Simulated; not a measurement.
# Charge state 0 of Ni_Al in AlP (F-43m), part 2 of 2

How does the lattice of AlP (F-43m) respond to Ni_Al at charge 0, and which states lie at the filling edge? The model is a cell of 64 host atoms with 1 Al taken out and 1 Ni put in.

Plane-wave PAW DFT, HSE06; relaxation and single points of a defect supercell.

So far: Set-up; Geometry, HSE06.

In doubt: a hybrid run on one k-point (step 3), which bears on gaps, levels and energies.

## (3) Single point

Level of this step: plane-wave PAW DFT, HSE06; single point of a neutral defect supercell on the structure relaxed with HSE06.

This run also reports how far each state near the gap is spread, and the spin density at the nuclei.

Input file q0_M3.point/input.yaml:

```yaml
crystal:
  checkpoint: "../q0_M3.relax_smeared.run"
  host: checkpoint
basis:
  ecutwfc: 420
  xc_grid: 2
hamiltonian:
  xc: hse06
kpoints:
  mp_grid: { grid: [1, 1, 1] }
magnetization:
  spin_polarized: true
  initial_magnetization: 3
  spin_locking: { lock_magnetization: hard }
scf:
  occupations: { method: fermi_dirac, width: 0.01 }
  max_iter: 80
output:
  forces: true
  eigenvalues: true
  charged_corrections:
    epsilon: 8.28
    static_epsilon: 10.4
    defect_position: [0.5, 0.5, 0.5]
  eigenstates: { localisation: true }
  populations: true
  efg: {}
  write_density: true
  write_potential: true
  volumetric_format: npy
checkpoint:
  read: "../q0_M3.relax_smeared.run"
  write: "../q0_M3.point.run"
  compress: false
  write_wavefunctions: false
  write_every: 100000
```

Run with:

```
$ dft run input.yaml --threads 4 --pin off --max-ram 11304MiB --backend cpu --events-out ev --progress --plain --runs-dir out
```

Numbers of over 12 decimals in the logs are rounded to 6 here.

The log of the run:

```text
[...]
crystal.checkpoint: the structure is that of <dir>, a `relax` run, at its step 5: its result, under hse06 at a charge of 0 e; 64 atoms read, 1 with a starting moment; crystal.structure_sha256 for this input is
[...]
Crystal: 64 atoms, lattice volume = 1309.339 Å³
Basis set: ecut = 420 eV, 25677 PW (Γ), exchange–correlation on 150×150×150 points (8 copies of the dense FFT grid, shifted against one another)
Bands: 201, of which v1, the nominal top of the filled ones, is band 136 counted from 1 (135 counted from 0)
Symmetry: 1 space group operations
[...]
k-points: 1
[...]
Stability of the state it starts from, as read at its close in the collinear treatment: not read, because the functional holds exact exchange (a hybrid, or Hartree-Fock), whose exchange loop this test does not read (fock_operator); its run was given moments
[...]
Frozen-core exchange: fock
[...]
SCF iter   2: F=-46749.201946 eV  HF=-46749.201946 eV  |F-HF|=1.46e-11  |Δ(HF+E_count)|=  7.28e-12  Δρ=1.16e-7 (↑2.31e-8 ↓1.16e-7)  dr2=6.83e-11  dr2_m=4.44e-11  M=3.000 μB ∫|m|=3.155 μB  ethr=7.97e-12 (applied; sched 1.00e-12)  ⟨swp⟩=4.0  Hψ=678  notcnv=0
SCF 1 converged in 2 iterations: F = -46749.201946 eV  dr2 = 6.83e-11
[...]
hybrid outer 1: dexx = +4.377e-11 eV, tail = 3.46e-10 eV
[...]
SCF iter   1: F=—  HF=-46749.201946 eV  |F-HF|=—  |Δ(HF+E_count)|=         —  Δρ=1.35e-7 (↑2.52e-8 ↓1.35e-7)  dr2=1.07e-10  dr2_m=5.81e-11  M=3.000 μB ∫|m|=3.155 μB  β_m=0.30  ethr=1.32e-11 (applied; sched 1.00e-12)  ⟨swp⟩=16.5  Hψ=1121  notcnv=0
SCF iter   2: F=-46749.201946 eV  HF=-46749.201946 eV  |F-HF|=5.82e-11  |Δ(HF+E_count)|=  7.28e-12  Δρ=1.19e-7 (↑1.81e-8 ↓1.19e-7)  dr2=1.02e-10  dr2_m=4.43e-11  M=3.000 μB ∫|m|=3.155 μB  ethr=7.97e-12 (applied; sched 1.00e-12)  ⟨swp⟩=4.0  Hψ=678  notcnv=0
SCF 2 converged in 2 iterations: F = -46749.201946 eV  dr2 = 1.02e-10
[...]
Magnetization: 3.0000 μB (137.0000 up, 134.0000 down)
Absolute magnetization: 3.1582 μB (∫|ρ↑−ρ↓|, with the PAW one-centre terms)
[...]
Per-site moments (μB) at R_I (Å): [(0.000287525, 0.976898), (-0.000286016, 0.976678), (-0.000285469, 0.976688), [... 61 left out ...]
Free energy (F): -46749.201946 eV
[...]
Internal energy: -46749.201946 eV  (E = F + TS)
E sigma→0 (E₀):  -46749.201946 eV
Fermi energy:    5.423811 (↑ 5.804049, ↓ 5.302287) eV
[...]
--- Forces (eV/Å), atoms counted from 1 ---
  atom   1  Al     0.00006785    -0.00020394    -0.00085344
  atom   2  Al     0.00071451    -0.00050488     0.00045572
  [... 5 atoms left out ...]
  atom   8  P      0.00063501     0.00085664    -0.00089827
  [... 22 atoms left out ...]
  atom  31  P      0.00109457    -0.00067686     0.00028598
  [... 10 atoms left out ...]
  atom  42  Al     0.00155660    -0.00163376    -0.00104667
  [... 1 atom left out ...]
  atom  44  Al    -0.00195328     0.00185002    -0.00050863
  [... 1 atom left out ...]
  atom  46  P     -0.00078657     0.00020172    -0.00145965
  [... 6 atoms left out ...]
  atom  53  P     -0.00062613     0.00058196     0.00148888
  [... 3 atoms left out ...]
  atom  57  Ni     0.00026523     0.00050083    -0.00002241
  atom  58  Al    -0.00065338    -0.00179853     0.00125199
  atom  59  Al    -0.00148863    -0.00136051     0.00198194
  atom  60  Al    -0.00104850    -0.00040240     0.00114157
  [... 4 atoms left out ...]
  max |Σ_I F_I| component: 7.85e-6 eV/Å
--- PAW observables at the nuclei: V_zz in 10²¹ V/m², potentials from the cell's mean, atoms counted from 1 ---
  [... 14 lines on atoms farther from the defect left out ...]
  atom   8  P  V_zz =    +1.792757   η = 0.0010   by run symmetry: allowed
            electrostatic potential = -1492.956425 V   contact ρ = 15999.510624 e/Å³   contact ρ_s (e/Å³): all electrons +0.750462, valence +0.686180
  [... 44 lines on atoms farther from the defect left out ...]
  atom  31  P  V_zz =    +1.787746   η = 0.0012   by run symmetry: allowed
[...]
atom  42  Al V_zz =    +0.212104   η = 0.1781   by run symmetry: allowed
[...]
atom  44  Al V_zz =    +0.212636   η = 0.1841   by run symmetry: allowed
[...]
atom  46  P  V_zz =    +1.792037   η = 0.0010   by run symmetry: allowed
[...]
atom  53  P  V_zz =    +1.789142   η = 0.0006   by run symmetry: allowed
[...]
atom  57  Ni V_zz =    +0.007536   η = 0.9436   by run symmetry: allowed
[...]
atom  58  Al V_zz =    +0.210334   η = 0.1729   by run symmetry: allowed
[...]
atom  59  Al V_zz =    +0.213688   η = 0.1798   by run symmetry: allowed
[...]
atom  60  Al V_zz =    +0.211205   η = 0.1683   by run symmetry: allowed
[...]
--- Band table (eV) ---
[...]
--- Löwdin populations: 64 sites ---
  site symbol       q [e]    m [muB]
     0     Al      2.5592     0.0004
     1     Al      2.5598    -0.0016
  [... 5 atoms left out ...]
     7      P      5.4200     0.3092
  [... 22 atoms left out ...]
    30      P      5.4201     0.3088
  [... 10 atoms left out ...]
    41     Al      2.5739    -0.0012
  [... 1 atom left out ...]
    43     Al      2.5739    -0.0012
  [... 1 atom left out ...]
    45      P      5.4200     0.3092
  [... 6 atoms left out ...]
    52      P      5.4201     0.3089
  [... 3 atoms left out ...]
    56     Ni     17.1639     1.3489
    57     Al      2.5739    -0.0012
    58     Al      2.5739    -0.0012
    59     Al      2.5739    -0.0012
  [... 4 atoms left out ...]
  spilling = 0.007748 (of n_electrons = 271.000000)
```

It took 3 min on 4 threads of Arm Neoverse V1, shared host; peak memory 2.8 GiB.

The column dr2 measures how far the density is from self-consistency, as an energy; F and HF (Harris–Foulkes) agree once it is small.

From eigenstates.tsv, first k-point; energies on the run's zero. The participation number counts the atoms that a state is spread over, of 64; bands count from 0.

```
spin  band  energy (eV)  occupation  participation  largest share on  share
down   128        3.782        1.00           36.2                P8   0.07
down   129        3.904        1.00           30.7                P8   0.06
down   130        3.904        1.00           30.7               P46   0.06
down   131        4.456        1.00           45.5               P40   0.04
down   132        4.456        1.00           45.5               P62   0.04
down   133        4.456        1.00           45.8               P23   0.04
down   134        6.148        0.00            4.4              Ni57   0.44
down   135        6.149        0.00            4.5              Ni57   0.44
down   136        6.149        0.00            4.4              Ni57   0.44
down   137        6.965        0.00           57.9              Ni57   0.03
down   138        6.965        0.00           57.8              Ni57   0.03
  up   131        4.068        1.00           19.2               P53   0.14
  up   132        4.068        1.00           23.9                P8   0.10
  up   133        4.069        1.00           18.6               P46   0.16
  up   134        4.699        1.00           37.0               P31   0.07
  up   135        4.699        1.00           38.2               P46   0.08
  up   136        4.699        1.00           36.4                P8   0.09
  up   137        6.909        0.00           58.8               Al1   0.02
  up   138        6.909        0.00           59.1               Al1   0.02
  up   139        6.909        0.00           58.6               Al1   0.02
  up   140        7.880        0.00           61.3               Al4   0.02
  up   141        7.880        0.00           61.3               Al3   0.02
```

Under HSE06 at the zone centre alone, the highest filled state is spin up, spread over 36 of 64 atoms, and the lowest empty one, 1.45 eV above it, is spin down, spread over 4 of 64 atoms.

Löwdin populations of the atoms near the centre, and their excess over far atoms of the same element, which can also hold differences between inequivalent host sites (the log counts sites from 0):

```
atom  distance from the centre (Å)  electrons  excess
Ni57                          0.01     17.164       -
 P46                          2.30      5.420   0.046
 P53                          2.30      5.420   0.046
 P31                          2.30      5.420   0.046
  P8                          2.31      5.420   0.046
Al59                          3.84      2.574   0.014
Al44                          3.84      2.574   0.014
Al42                          3.85      2.574   0.014
```

The largest moments in the atoms' spheres: Ni57 1.44, P8 0.13, P46 0.13, P53 0.12, P31 0.12, P6 0.02 μB.

Contact couplings A = (2/3) μ0 ge μB gN μN ρs / (2S h), for each element's most abundant magnetic isotope:

```
atom  isotope  distance from the centre (Å)  contact spin density (e/Å³)  A (MHz)
 P31      31P                          2.30                        0.751     67.2
 P53      31P                          2.30                        0.751     67.2
 P46      31P                          2.30                        0.751     67.2
  P8      31P                          2.31                        0.750     67.1
Ni57     61Ni                          0.01                        -2.50     49.3
  P5      31P                          5.96                       0.0479      4.3
 P48      31P                          5.95                       0.0479      4.3
  P6      31P                          5.96                       0.0479      4.3
 P47      31P                          5.95                       0.0479      4.3
  P7      31P                          5.96                       0.0478      4.3
```

Spin density in the ac plane at fractional y = 0.500, through the centre, with atoms of Al and Ni within 0.45 Å of it.

Values in e/Å³, 13 rows by 16 columns, each cell a mean:
```
0.0 0.0 0.0 0.0 0.0 0.0 0.0 0.0 0.0 0.0 0.0 0.0 0.0 0.0 0.0 0.0
0.0 0.0 0.0 0.0 0.0 0.0 0.0 0.0 0.0 0.0 0.0 0.0 0.0 0.0 0.0 0.0
0.0 0.0 0.0 0.0 0.0 0.0 0.0 0.0 0.0 0.0 0.0 0.0 0.0 0.0 0.0 0.0
0.0 0.0 0.0 0.0 0.0 0.0 0.0 0.0 0.0 0.0 0.0 0.0 0.0 0.0 0.0 0.0
0.0 0.0 0.0 0.0 0.0 0.0 0.0 0.0 0.0 0.0 0.0 0.0 0.0 0.0 0.0 0.0
0.0 0.0 0.0 0.0 0.0 0.0 0.0 0.1 0.2 0.0 0.0 0.0 0.0 0.0 0.0 0.0
0.0 0.0 0.0 0.0 0.0 0.0 0.0 1.0 1.8 0.0 0.0 0.0 0.0 0.0 0.0 0.0
0.0 0.0 0.0 0.0 0.0 0.0 0.0 0.0 0.0 0.0 0.0 0.0 0.0 0.0 0.0 0.0
0.0 0.0 0.0 0.0 0.0 0.0 0.0 0.0 0.0 0.0 0.0 0.0 0.0 0.0 0.0 0.0
0.0 0.0 0.0 0.0 0.0 0.0 0.0 0.0 0.0 0.0 0.0 0.0 0.0 0.0 0.0 0.0
0.0 0.0 0.0 0.0 0.0 0.0 0.0 0.0 0.0 0.0 0.0 0.0 0.0 0.0 0.0 0.0
0.0 0.0 0.0 0.0 0.0 0.0 0.0 0.0 0.0 0.0 0.0 0.0 0.0 0.0 0.0 0.0
0.0 0.0 0.0 0.0 0.0 0.0 0.0 0.0 0.0 0.0 0.0 0.0 0.0 0.0 0.0 0.0
```
Columns run along a (10.9 Å), rows up along c (10.9 Å). Atoms in or near the plane, at fractional coordinates: Al at (0.00, 0.00), Al at (0.25, 0.25), Al at (0.00, 0.50), Al at (0.25, 0.75), Al at (0.50, 0.00), Al at (0.75, 0.25), Ni at (0.50, 0.50), Al at (0.75, 0.75).

Electrostatic potential energy in the ac plane at fractional y = 0.500, through the centre, with atoms of Al and Ni within 0.45 Å of it. With pseudopotentials it is smooth inside the atoms' cores, unlike the true potential.

Ten even steps from '_' (-13 eV) to '@' (10 eV), each cell a mean:
```
--..::##%%@@@@@@@@@@@@@@##::..--::__++%%@@@@@@@@@@@@@@%%++..::
..--**%%@@@@@@@@@@@@@@@@%%**--..::==##%%@@@@@@@@@@@@@@%%##==::
####%%%%%%@@@@%%%%@@@@%%%%%%######%%%%%%%%@@@@%%@@@@%%%%%%%%##
@@@@@@@@%%%%**++++**%%%%@@@@@@@@@@@@@@%%%%##**++**##%%%%@@@@@@
@@@@@@@@%%++::......++%%@@@@@@@@@@@@@@%%##--......--##%%@@@@@@
@@@@@@@@##--..==++..::##@@@@@@@@@@@@@@%%++__--++--__++%%@@@@@@
@@@@@@@@##--__----__--##@@@@@@@@@@@@@@%%**..::==::..**%%@@@@@@
@@@@@@@@%%**--....--**%%@@@@@@@@@@@@@@%%##++::..::++##%%@@@@@@
%%%%@@%%%%%%%%####%%%%%%%%@@@@@@@@@@@@%%%%%%######%%%%%%@@@@%%
++**##%%%%@@@@@@@@@@@@@@%%%%##****##%%%%@@@@@@@@@@@@@@%%%%##++
....==##@@@@@@@@@@@@@@@@%%++..____::##%%@@@@@@@@@@@@@@%%**::__
++::..**%%@@@@@@@@@@@@@@##::________++%%@@@@@@@@@@@@@@%%==__==
--..::##%%@@@@@@@@@@@@@@%%--________**%%@@@@@@@@@@@@@@%%++..::
..--**%%@@@@@@@@@@@@@@@@%%##--::::++%%%%@@@@@@@@@@@@@@%%##==::
####%%%%%%@@%%%%%%%%%%%%%%%%%%%%%%%%%%%%%%@@%%%%%%@@%%%%%%%%##
@@@@@@@@%%%%**++++**##%%@@@@@@@@@@@@@@%%%%##++++++##%%%%@@@@@@
@@@@@@@@%%++........++%%@@@@@@@@@@@@@@%%##--__....--##%%@@@@@@
@@@@@@@@##--..==++..::##@@@@@@@@@@@@@@%%++__--++--__++%%@@@@@@
@@@@@@@@##==__::--__--##@@@@@@@@@@@@@@%%**....--....**%%@@@@@@
@@@@@@@@%%**==::..--**%%@@@@@@@@@@@@@@%%##++::..::++##%%@@@@@@
%%%%@@%%%%%%%%####%%%%%%%%@@@@%%%%@@@@%%%%%%######%%%%%%@@@@%%
++**##%%%%@@@@@@@@@@@@@@%%##**++++##%%%%@@@@@@@@@@@@@@%%%%##++
....==##@@@@@@@@@@@@@@@@##==......::**%%@@@@@@@@@@@@@@%%**::..
++::..**%%@@@@@@@@@@@@%%**..::++==__==%%@@@@@@@@@@@@@@%%==__==
```
Columns run along a (10.9 Å; values clipped at the 3rd and 97th percentile), rows up along c (10.9 Å). Atoms in or near the plane, at fractional coordinates: Al at (0.00, 0.00), Al at (0.25, 0.25), Al at (0.00, 0.50), Al at (0.25, 0.75), Al at (0.50, 0.00), Al at (0.75, 0.25), Ni at (0.50, 0.50), Al at (0.75, 0.75).

Valence density in the ac plane at fractional y = 0.500, through the centre, with atoms of Al and Ni within 0.45 Å of it. It is the smooth field of the valence electrons, not physical close to the nuclei.

Values in e/Å³, 13 rows by 16 columns, each cell a mean:
```
 0  0  0  0  0  0  0  0  0  0  0  0  0  0  0  0
 0  0  0  0  0  0  0  0  0  0  0  0  0  0  0  0
 0  0  0  0  0  0  0  0  0  0  0  0  0  0  0  0
 0  0  0  0  0  0  0  0  0  0  0  0  0  0  0  0
 0  0  0  0  0  0  0  0  0  0  0  0  0  0  0  0
 0  0  0  0  0  0  0  2  3  0  0  0  0  0  0  0
 0  0  0  0  0  0  0 11 20  1  0  0  0  0  0  0
 0  0  0  0  0  0  0  1  1  0  0  0  0  0  0  0
 0  0  0  0  0  0  0  0  0  0  0  0  0  0  0  0
 0  0  0  0  0  0  0  0  0  0  0  0  0  0  0  0
 0  0  0  0  0  0  0  0  0  0  0  0  0  0  0  0
 0  0  0  0  0  0  0  0  0  0  0  0  0  0  0  0
 0  0  0  0  0  0  0  0  0  0  0  0  0  0  0  0
```
Columns run along a (10.9 Å), rows up along c (10.9 Å). Atoms in or near the plane, at fractional coordinates: Al at (0.00, 0.00), Al at (0.25, 0.25), Al at (0.00, 0.50), Al at (0.25, 0.75), Al at (0.50, 0.00), Al at (0.75, 0.25), Ni at (0.50, 0.50), Al at (0.75, 0.75).

From the caveats of place-levels on the HSE06 run of this state at the zone centre alone, each cut to its opening words:

- charge 0 (3 μB): its energy less the host's errs by more the larger the cell: their exchange is not summed between the same points
- charge 0 (3 μB): its only k-point is the zone centre, where a defect's energies can be off by tenths of an eV or more
- charge 0 (3 μB): flagged: stability check not made

## (4) Outcome

```
charge                                                                 : 0
total moment                                                           : 3.00 μB, locked in the input
energy gained in the first finished relaxation of this state as set up : 1.11 eV, from the randomly displaced start
largest displacement from the ideal sites                              : 0.06 Å
neighbours of Ni57                                                     : P 2.30, P 2.30, P 2.30, P 2.30, Al 3.85, Al 3.85, Al 3.85, Al 3.85, Al 3.85, Al 3.85, Al 3.85, Al 3.85, Al 3.85, Al 3.85 Å
move of Ni57 off its site                                              : 0.00 Å
highest filled state at the first k-point                              : spin up, spread over 36 of 64 atoms
lowest empty state at the first k-point                                : 1.45 eV above it, spin down, spread over 4 of 64 atoms
largest moment in an atom's sphere                                     : 1.44 μB on Ni57
largest contact hyperfine coupling                                     : 67 MHz (31P, P31)
```

At charge 0 the cell relaxes by 1.11 eV from its start (a figure that depends in part on that start) in its first finished relaxation; after the last one (HSE06) atoms stand up to 0.06 Å from the ideal sites; at the first k-point the highest filled state is spread over 36 of 64 atoms and the lowest empty one lies 1.45 eV above it. place-levels (HSE06) holds charge 0 at 3 μB (lowest) and 1 μB (0.27 eV over the lowest). The energy fell by 1.111 eV from the randomly displaced start; against the sites as typed, P31 ends farthest off, by 0.06 Å, once the mean shift is taken out. Limits: sampling at the zone centre alone can move energies of charged and open-shell states by tenths of an eV or more in cells of this size.

[Logs are printed without paths, hosts, clocks, repeated set-up lines and the standing remarks that a program may print on its own settings, such as how far it seeks lower states.]

[Hosts, paths, dates, database ids (printed as entryN), source tags and the programs' standing remarks are cut or masked in the printed files.]

[A defect's name tells the site on which it was built; relaxed atoms can leave that site.]

[For some hosts the program warned that the k-mesh of the response run may be too coarse for force constants and the static dielectric constant; such warnings are not shown here.]
